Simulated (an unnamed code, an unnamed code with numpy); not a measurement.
# GaN: the band gap under zero-point and thermal motion, part 5 of 6

Aim: by how much do lattice vibrations shift the gap of GaN at 0 K and on heating? The cell was relaxed beforehand at this level; its volume lies 3.4 % under that of the starting entry.

unnamed code; DFT LDA, scalar-relativistic, plane waves, PAW; PAW set soft_1.

So far, highest frequency (cm⁻¹): step 5 (phonons) 731.

## 8. Displaced supercell, sign -1

The mirror configuration, which cancels the odd orders.

The input, input.yaml:

```yaml
crystal:
  lattice:
    - [0.0, 8.9104100564, 8.9104100564]
    - [8.9104100564, 0.0, 8.9104100564]
    - [8.9104100564, 8.9104100564, 0.0]
  atoms:
    - { symbol: Ga, position: [-0.0015205642, -0.0018219172, 0.0024922688] }
    - { symbol: Ga, position: [0.2528979569, -0.0057384149, -0.0021454558] }
    - { symbol: Ga, position: [0.4953765056, 0.0032651078, -0.0012065185] }
    - { symbol: Ga, position: [0.7533040627, -0.007047367, 0.0001044121] }
    - { symbol: Ga, position: [0.0026293426, 0.2490969648, 0.0018604971] }
    - { symbol: Ga, position: [0.2501736962, 0.2494499657, 0.0024587952] }
    - { symbol: Ga, position: [0.5022606003, 0.2483066052, 0.0008407543] }
    - { symbol: Ga, position: [0.7458854513, 0.2602390673, -0.0014162622] }
    - { symbol: Ga, position: [-0.0029233313, 0.5041886111, 0.001332675] }
    - { symbol: Ga, position: [0.2484411943, 0.5017644328, -0.0002151868] }
    - { symbol: Ga, position: [0.4975165467, 0.4977517738, 0.0068270555] }
    - { symbol: Ga, position: [0.7491982607, 0.5001630738, 0.0007839368] }
    - { symbol: Ga, position: [-0.0018865091, 0.7585491896, -0.0007237886] }
    - { symbol: Ga, position: [0.253341178, 0.7515594733, -0.0023586442] }
    - { symbol: Ga, position: [0.4951951334, 0.7491968985, 0.0008808329] }
    - { symbol: Ga, position: [0.7536235127, 0.7472411975, -0.0011816783] }
    - { symbol: Ga, position: [-0.0012339871, -0.0001441331, 0.2528644882] }
    - { symbol: Ga, position: [0.249094499, -0.005213727, 0.2518649759] }
    - { symbol: Ga, position: [0.499055409, -0.0027251173, 0.2514781297] }
    - { symbol: Ga, position: [0.7484902437, -0.0003550463, 0.2516405807] }
    - { symbol: Ga, position: [-0.0002717176, 0.2501727432, 0.2475444736] }
    - { symbol: Ga, position: [0.2518244493, 0.249056508, 0.2505628304] }
    - { symbol: Ga, position: [0.5042818659, 0.2501661594, 0.2464877255] }
    - { symbol: Ga, position: [0.7484399069, 0.2509561055, 0.2509762522] }
    - { symbol: Ga, position: [3.68066e-05, 0.5100270971, 0.2414916858] }
    - { symbol: Ga, position: [0.2484644904, 0.4945142846, 0.2527807487] }
    - { symbol: Ga, position: [0.5021357259, 0.5040087482, 0.2486362962] }
    - { symbol: Ga, position: [0.7465417867, 0.502068256, 0.2522201241] }
    - { symbol: Ga, position: [0.0026748172, 0.7549050916, 0.2505547674] }
    - { symbol: Ga, position: [0.2574780805, 0.7462754468, 0.249743646] }
    - { symbol: Ga, position: [0.5020707899, 0.7493599397, 0.2509716556] }
    - { symbol: Ga, position: [0.7450441206, 0.7560777477, 0.2566160545] }
    - { symbol: Ga, position: [-0.000966223, -0.0014065086, 0.5008593339] }
    - { symbol: Ga, position: [0.2500300072, -0.0008084405, 0.500426423] }
    - { symbol: Ga, position: [0.499680361, 0.0012676556, 0.4987044758] }
    - { symbol: Ga, position: [0.7535714855, -0.0029820089, 0.499269933] }
    - { symbol: Ga, position: [-0.0039670399, 0.2506201053, 0.5011257587] }
    - { symbol: Ga, position: [0.2396774506, 0.2552247921, 0.5048962773] }
    - { symbol: Ga, position: [0.4948590734, 0.2478294876, 0.4972956631] }
    - { symbol: Ga, position: [0.7473170225, 0.2508290554, 0.495346484] }
    - { symbol: Ga, position: [-0.0018239808, 0.5012756439, 0.4975645981] }
    - { symbol: Ga, position: [0.2475668994, 0.5003504085, 0.5032048693] }
    - { symbol: Ga, position: [0.4936743388, 0.4997341886, 0.5026592054] }
    - { symbol: Ga, position: [0.751816692, 0.5034919805, 0.4964162361] }
    - { symbol: Ga, position: [0.006546556, 0.7466992266, 0.5005948712] }
    - { symbol: Ga, position: [0.2521338528, 0.7512374985, 0.4981404159] }
    - { symbol: Ga, position: [0.497714814, 0.7539807998, 0.5017473437] }
    - { symbol: Ga, position: [0.7462554343, 0.751997109, 0.503328831] }
    - { symbol: Ga, position: [-0.0012592297, 0.0059189516, 0.7480671706] }
    - { symbol: Ga, position: [0.2478339241, 0.0007507162, 0.7470169318] }
    - { symbol: Ga, position: [0.5050627807, -0.0041415192, 0.7520485985] }
    - { symbol: Ga, position: [0.7543750808, -0.0021973452, 0.7501180862] }
    - { symbol: Ga, position: [-0.0043386301, 0.2477744429, 0.7544558858] }
    - { symbol: Ga, position: [0.2510571957, 0.2461674017, 0.7480293154] }
    - { symbol: Ga, position: [0.4982202473, 0.2488834489, 0.7497489905] }
    - { symbol: Ga, position: [0.7504666995, 0.2435319621, 0.7517846224] }
    - { symbol: Ga, position: [0.0051076058, 0.4971503439, 0.7459693614] }
    - { symbol: Ga, position: [0.2478168636, 0.4994866197, 0.7513146569] }
    - { symbol: Ga, position: [0.499670126, 0.4998682553, 0.7529934911] }
    - { symbol: Ga, position: [0.7556033193, 0.4938418678, 0.752458517] }
    - { symbol: Ga, position: [0.0047808192, 0.75321893, 0.7469079935] }
    - { symbol: Ga, position: [0.2537843669, 0.7481192698, 0.7465750462] }
    - { symbol: Ga, position: [0.5006611533, 0.747446683, 0.7486669968] }
    - { symbol: Ga, position: [0.7541843425, 0.7513596363, 0.7475771018] }
    - { symbol: "N", position: [0.0599122554, 0.0587057836, 0.0670300674] }
    - { symbol: "N", position: [0.3104007358, 0.0650217942, 0.0568263522] }
    - { symbol: "N", position: [0.5605427413, 0.0619797844, 0.0594768834] }
    - { symbol: "N", position: [0.8157558208, 0.0661440379, 0.0603322406] }
    - { symbol: "N", position: [0.0664252834, 0.3184508943, 0.0569294521] }
    - { symbol: "N", position: [0.319640607, 0.304734606, 0.0712208242] }
    - { symbol: "N", position: [0.5627189377, 0.3066458439, 0.0634126319] }
    - { symbol: "N", position: [0.8052545832, 0.3152656192, 0.061306932] }
    - { symbol: "N", position: [0.0676128869, 0.5601357008, 0.0642162079] }
    - { symbol: "N", position: [0.3082950969, 0.5619459566, 0.0611977647] }
    - { symbol: "N", position: [0.56058845, 0.5618087207, 0.0618003744] }
    - { symbol: "N", position: [0.8147946057, 0.5556192075, 0.0605169747] }
    - { symbol: "N", position: [0.0556676953, 0.8104847238, 0.0660488076] }
    - { symbol: "N", position: [0.3092976818, 0.8131644292, 0.0653308626] }
    - { symbol: "N", position: [0.5686323232, 0.809078773, 0.0592554366] }
    - { symbol: "N", position: [0.8072863812, 0.8055241668, 0.0690970858] }
    - { symbol: "N", position: [0.0554039903, 0.0685359066, 0.3086718848] }
    - { symbol: "N", position: [0.3149146783, 0.055059174, 0.3161849803] }
    - { symbol: "N", position: [0.5619819459, 0.060491436, 0.3151428255] }
    - { symbol: "N", position: [0.8078507929, 0.0672414267, 0.3073198271] }
    - { symbol: "N", position: [0.0716808297, 0.3107080427, 0.307164154] }
    - { symbol: "N", position: [0.3163951968, 0.3125777698, 0.3172383939] }
    - { symbol: "N", position: [0.567847668, 0.3113716662, 0.3062188366] }
    - { symbol: "N", position: [0.8128506214, 0.3215856982, 0.3099047916] }
    - { symbol: "N", position: [0.0638832355, 0.5675483869, 0.3096049075] }
    - { symbol: "N", position: [0.3060231605, 0.5584856597, 0.314514343] }
    - { symbol: "N", position: [0.5621586245, 0.566397667, 0.3101968004] }
    - { symbol: "N", position: [0.8185785407, 0.5638933063, 0.3153781856] }
    - { symbol: "N", position: [0.0716135042, 0.806947448, 0.3182551864] }
    - { symbol: "N", position: [0.3097818841, 0.8120001853, 0.3135785954] }
    - { symbol: "N", position: [0.5591020096, 0.8040810801, 0.3162334165] }
    - { symbol: "N", position: [0.8158037466, 0.8159096038, 0.3080597903] }
    - { symbol: "N", position: [0.0617762887, 0.0706670001, 0.5528109785] }
    - { symbol: "N", position: [0.310590809, 0.0674541534, 0.553569634] }
    - { symbol: "N", position: [0.5605179896, 0.0604900493, 0.5598856302] }
    - { symbol: "N", position: [0.8061123394, 0.0666423713, 0.5579351938] }
    - { symbol: "N", position: [0.0551293243, 0.318685588, 0.5588272629] }
    - { symbol: "N", position: [0.309870034, 0.3073810485, 0.5670081519] }
    - { symbol: "N", position: [0.558668402, 0.30714339, 0.563758494] }
    - { symbol: "N", position: [0.8177102596, 0.3091276379, 0.5567553956] }
    - { symbol: "N", position: [0.0624249456, 0.5613255942, 0.5625137935] }
    - { symbol: "N", position: [0.3183241803, 0.5653810613, 0.561429306] }
    - { symbol: "N", position: [0.5588363276, 0.573180751, 0.5591600243] }
    - { symbol: "N", position: [0.8081376838, 0.5657565393, 0.5687166398] }
    - { symbol: "N", position: [0.0666034313, 0.814315708, 0.5561151761] }
    - { symbol: "N", position: [0.3174272143, 0.8157247273, 0.5599424766] }
    - { symbol: "N", position: [0.5598354267, 0.8062094829, 0.5688199616] }
    - { symbol: "N", position: [0.8225112901, 0.8121479344, 0.5570525853] }
    - { symbol: "N", position: [0.0686612657, 0.0661136702, 0.8065675071] }
    - { symbol: "N", position: [0.3104874501, 0.0595716633, 0.8109795729] }
    - { symbol: "N", position: [0.5659497556, 0.0610994187, 0.811040302] }
    - { symbol: "N", position: [0.8136126924, 0.0637967943, 0.8064070329] }
    - { symbol: "N", position: [0.0701954744, 0.3063506099, 0.8164314712] }
    - { symbol: "N", position: [0.3132459351, 0.3124099091, 0.8136308897] }
    - { symbol: "N", position: [0.5552522144, 0.3133320507, 0.8173112261] }
    - { symbol: "N", position: [0.8110926088, 0.3055601038, 0.8190567168] }
    - { symbol: "N", position: [0.0645780525, 0.5604733944, 0.8069032892] }
    - { symbol: "N", position: [0.3130181945, 0.5612306142, 0.8121625814] }
    - { symbol: "N", position: [0.5621399992, 0.5646530321, 0.8142573126] }
    - { symbol: "N", position: [0.8163794702, 0.5615754065, 0.812904288] }
    - { symbol: "N", position: [0.0690957845, 0.8158690597, 0.8090906845] }
    - { symbol: "N", position: [0.3120174754, 0.8190143463, 0.807925652] }
    - { symbol: "N", position: [0.5652949565, 0.8066357476, 0.8132661983] }
    - { symbol: "N", position: [0.8119206899, 0.814000404, 0.8099152514] }
kpoints:
  mp_grid: { grid: [2, 2, 2] }
hamiltonian:
  xc: lda
  pseudopotentials: { kind: paw, paw: { folder: soft_1 }, xc_functional: pbe }
scf:
  occupations: { method: gaussian, width: 0.01 }
  n_extra_bands: 32
output:
  forces: true
  stress: true
  eigenvalues: true
  eigenstates: { kpoints: [[0.0, 0.0, 0.0], [0.0, 0.0, 0.0]] }
```

Command:

```sh
$ dft run input.yaml --threads 4 --pin off --max-ram 10240MiB --backend cpu --events-out ev --progress --plain --runs-dir out
```

Numbers of over 12 decimals in the logs are rounded to 6 here.

Output:

```text
[...]
Crystal: 128 atoms, lattice volume = 1414.891 Å³
Basis set: ecut = 420 eV, 27581 PW (Γ)
Bands: 608, of which v1, the nominal top of the filled ones, is band 576 counted from 1 (575 counted from 0)
Symmetry: 1 space group operations
[...]
k-points: 8
[...]
k-point 0: bands = [... 572 lower, 9.4432, 9.8309, 9.8421, 9.8749, 11.7242, 12.9626, 13.0271, 13.0752, ... 28 higher]
  k-point 1: bands = [... 572 lower, 9.6323, 9.6567, 9.6787, 9.7208, 12.7917, 12.8310, 13.6039, 13.6540, ... 28 higher]
  k-point 2: bands = [... 572 lower, 9.6053, 9.6252, 9.7140, 9.7615, 12.7623, 12.8512, 13.6125, 13.6423, ... 28 higher]
  k-point 7: bands = [... 572 lower, 9.6289, 9.6691, 9.7033, 9.7384, 12.7889, 12.8222, 13.6493, 13.6819, ... 28 higher]
[key lines of the parts left out:]
SCF converged after 11 iterations
Free energy (F): -261248.584595 eV
Fermi energy:    10.799555 eV
P = ⅓ Tr σ = 0.9709 GPa (9.709 kbar)
```

Elapsed: 14 min, on 4 threads of Arm Neoverse V1, shared host; peak memory 7 GiB; 53 min of CPU time.

Numbers from this step:

```
free energy     : -261248.5846 eV
pressure        : 0.9709 GPa
energy per atom : -2041.0046 eV
```

From the run's Fermi level; bands 1 to 576 are filled. Levels at the listed points:

```
k1  k2  k3  band 574 (eV)  band 575 (eV)  band 576 (eV)  band 577 (eV)  band 578 (eV)  band 579 (eV)
 0   0   0        -0.9687        -0.9574        -0.9247         0.9247          2.163          2.228
 0   0   0        -0.9687        -0.9574        -0.9247         0.9247          2.163          2.228
```

The run ends at a pressure of 0.97 GPa, with forces up to 2.5 eV/Å.

## 9. The gap's renormalisation

Each thermal configuration displaces all atoms of the supercell along all modes at once, with r.m.s. amplitudes and random signs, and is paired with its mirror image. A pair's edges are averaged and taken against the cell at rest. Only the first pair of displaced runs is shown.

This step: DFT LDA, scalar-relativistic, plane waves, PAW; PAW set soft_1 (unnamed code with numpy post-processing).

This step gave:

```yaml
gap_at_rest: 1.961 eV
modes_left_out: 0
atoms: 128
zero_point_renormalisation: -86 meV
froehlich_term_left_out: -96.9 meV at 0 K: isotropic Froehlich term of the waves longer than the supercell, not in the shifts above
```

Fixed cell; edges from the mean electrostatic potential; means over the degenerate sets; no Froehlich term for waves longer than the supercell. Renormalisation, by row:

```
T (K)  pairs of lines  gap shift (meV)  standard error (meV)  valence edge (meV)  conduction edge (meV)  potential energy (meV/atom)  harmonic value (meV/atom)  pressure change (GPa)
    0               1              -86                     -                43.5                  -42.6                        39.32                      39.27                   0.99
```

## 10. Another volume, V/V0 0.985

A slightly different volume, for the modes' and the gap's change with it.

This step: DFT LDA, scalar-relativistic, plane waves, PAW; PAW set soft_1 (unnamed code).

System of this step: GaN. It takes space group F-43m (No. 216, cubic). Conventional cell: a = 4.433 Å, b = 4.433 Å, c = 4.433 Å, α = 90.00°, β = 90.00°, γ = 90.00°. Ga has 4 N at 1.92 Å nearest. Nearest to N lie 4 Ga at 1.92 Å. Farther neighbours and most contacts between anions are not listed.

The input, input.yaml:

```yaml
crystal:
  lattice:
    - [0.0, 2.2164083427, 2.2164083427]
    - [2.2164083427, 0.0, 2.2164083427]
    - [2.2164083427, 2.2164083427, 0.0]
  atoms:
    - { symbol: Ga, position: [0.0, 0.0, 0.0] }
    - { symbol: "N", position: [0.25, 0.25, 0.25] }
kpoints:
  mp_grid: { grid: [12, 12, 12] }
hamiltonian:
  xc: lda
  pseudopotentials: { kind: paw, paw: { folder: soft_1 }, xc_functional: pbe }
scf:
  occupations: { method: fixed }
output:
  forces: true
  stress: true
  eigenvalues: true
```

Output:

```text
[...]
Crystal: 2 atoms, lattice volume = 21.776 Å³
Basis set: ecut = 420 eV, 411 PW (Γ)
Bands: 13, of which v1, the nominal top of the filled ones, is band 9 counted from 1 (8 counted from 0)
Symmetry: 24 space group operations
[...]
k-points: 72 of 1728 (time reversal used)
[...]
SCF iter   1: F=—  HF=-4082.749327 eV  |F-HF|=—  |Δ(HF+E_count)|=         —  Δρ=1.09e-1  dr2=2.28e0  ethr=3.10e-3  ⟨swp⟩=4.0  Hψ=4123  notcnv=0  defer=100
[...]
SCF iter   7: F=-4082.084593 eV  HF=-4082.084593 eV  |F-HF|=5.50e-9  |Δ(HF+E_count)|=   2.17e-7  Δρ=1.21e-5  dr2=1.42e-8  ethr=5.56e-10  ⟨swp⟩=6.1  Hψ=4791  notcnv=0
SCF 1 converged in 7 iterations: F = -4082.084593 eV  dr2 = 1.42e-8
[...]
SCF converged after 7 iterations
Free energy (F): -4082.084593 eV
[...]
Internal energy: -4082.084593 eV  (E = F + TS)
E sigma→0 (E₀):  -4082.084593 eV
Fermi energy:    10.045471 eV
[...]
--- Stress (GPa, compression-positive) ---
        3.158802       0.000000      -0.000000
        0.000000       3.158802       0.000000
       -0.000000       0.000000       3.158802
  P = ⅓ Tr σ = 3.1588 GPa (31.588 kbar)
--- Band table (eV; the first three rows and the last of 72) ---
  k-point 0: bands = [... 5 lower, -3.2333, 10.0455, 10.0455, 10.0455, 12.1054, 20.4827, 20.4827, 20.4827]
  k-point 1: bands = [... 5 lower, -3.2345, 9.2412, 9.9639, 9.9639, 12.7192, 20.1122, 20.6083, 20.6083]
  k-point 2: bands = [... 5 lower, -3.2353, 7.7454, 9.7519, 9.7519, 13.6458, 19.4261, 20.8598, 20.8599]
  k-point 71: bands = [... 5 lower, -1.0231, 4.0739, 6.0835, 6.1037, 16.2649, 18.7787, 20.5908, 21.1639]
```

Run time: 0.8 s. Hardware: 4 threads; peak memory 0.29 GiB.

Numbers from this step:

```yaml
free_energy: -4082.0846 eV
pressure: 3.159 GPa
energy_per_atom: -2041.0423 eV
volume_per_atom: 10.89 Å³/atom
gap_on_the_ground_state_mesh: 2.060 eV
direct_gap_on_the_ground_state_mesh: 2.060 eV
```

At this level the gap is 2.06 eV on the k-mesh of the self-consistent run, which can miss the band edges.

## 11. Band edges at this volume, V/V0 0.985

input.yaml, the sections that differ from step 10:

```yaml
scf:
  occupations: { method: gaussian, width: 0.01 }
  n_extra_bands: 8
output:
  eigenvalues: true
  eigenstates: { kpoints: [[0.0, 0.0, 0.0], [0.0, 0.0, 0.0]] }
checkpoint:
  read: start.run
  write: ck
  compress: false
  write_wavefunctions: false
  write_every: 100000
# crystal, kpoints, hamiltonian: as in step 10
```

Output:

```text
[...]
Crystal: 2 atoms, lattice volume = 21.776 Å³
Basis set: ecut = 420 eV, 411 PW (Γ)
Bands: 17, of which v1, the nominal top of the filled ones, is band 9 counted from 1 (8 counted from 0)
Symmetry: 24 space group operations
[...]
k-points: 72 of 1728 (time reversal used)
[...]
Stability of the state it starts from, as read at its close in the unpolarized treatment: not read negative (Ritz values of 1 − χ₀K, real part plus size of imaginary part, from 1.0 to 1.1, by its mixing steps under the symmetry group of the SCF that read it)
[...]
SCF iter   6: F=-4082.084593 eV  HF=-4082.084593 eV  |F-HF|=9.09e-13  |Δ(HF+E_count)|=  4.55e-13  Δρ=1.13e-8  dr2=2.06e-14  ethr=1.00e-12  ⟨swp⟩=1.0  Hψ=2736  notcnv=0
SCF 1 converged in 6 iterations: F = -4082.084593 eV  dr2 = 2.06e-14
[...]
SCF converged after 6 iterations
Free energy (F): -4082.084593 eV
[...]
Internal energy: -4082.084593 eV  (E = F + TS)
E sigma→0 (E₀):  -4082.084593 eV
Fermi energy:    11.075431 eV
[...]
--- Band table (eV; the first three rows and the last of 72) ---
  k-point 0: bands = [... 5 lower, -3.2333, 10.0454, 10.0454, 10.0454, 12.1054, 20.4827, 20.4827, 20.4827, ... 4 higher]
  k-point 1: bands = [... 5 lower, -3.2345, 9.2411, 9.9639, 9.9639, 12.7192, 20.1122, 20.6083, 20.6083, ... 4 higher]
  k-point 2: bands = [... 5 lower, -3.2352, 7.7454, 9.7519, 9.7519, 13.6458, 19.4261, 20.8599, 20.8599, ... 4 higher]
  k-point 71: bands = [... 5 lower, -1.0231, 4.0739, 6.0835, 6.1037, 16.2649, 18.7786, 20.5909, 21.1639, ... 4 higher]
```

The job ended after 1.1 s (4 threads; peak memory 0.3 GiB; 3.5 s of CPU time).

From the run's Fermi level; bands 1 to 9 are filled. Levels at the listed points:

```
k1  k2  k3  band 7 (eV)  band 8 (eV)  band 9 (eV)  band 10 (eV)  band 11 (eV)  band 12 (eV)
 0   0   0        -1.03        -1.03        -1.03          1.03         9.407         9.407
 0   0   0        -1.03        -1.03        -1.03          1.03         9.407         9.407
```

[end of part 5 of 6]

[Launcher and loader lines and one remark on files are left out of these logs.]

[Logs are printed without paths, hosts, clocks, repeated set-up lines and the standing remarks that a program may print on its own settings, such as how far it seeks lower states.]

[Hosts, paths, dates, database ids (printed as entryN), source tags and the programs' standing remarks are cut or masked in the printed files.]
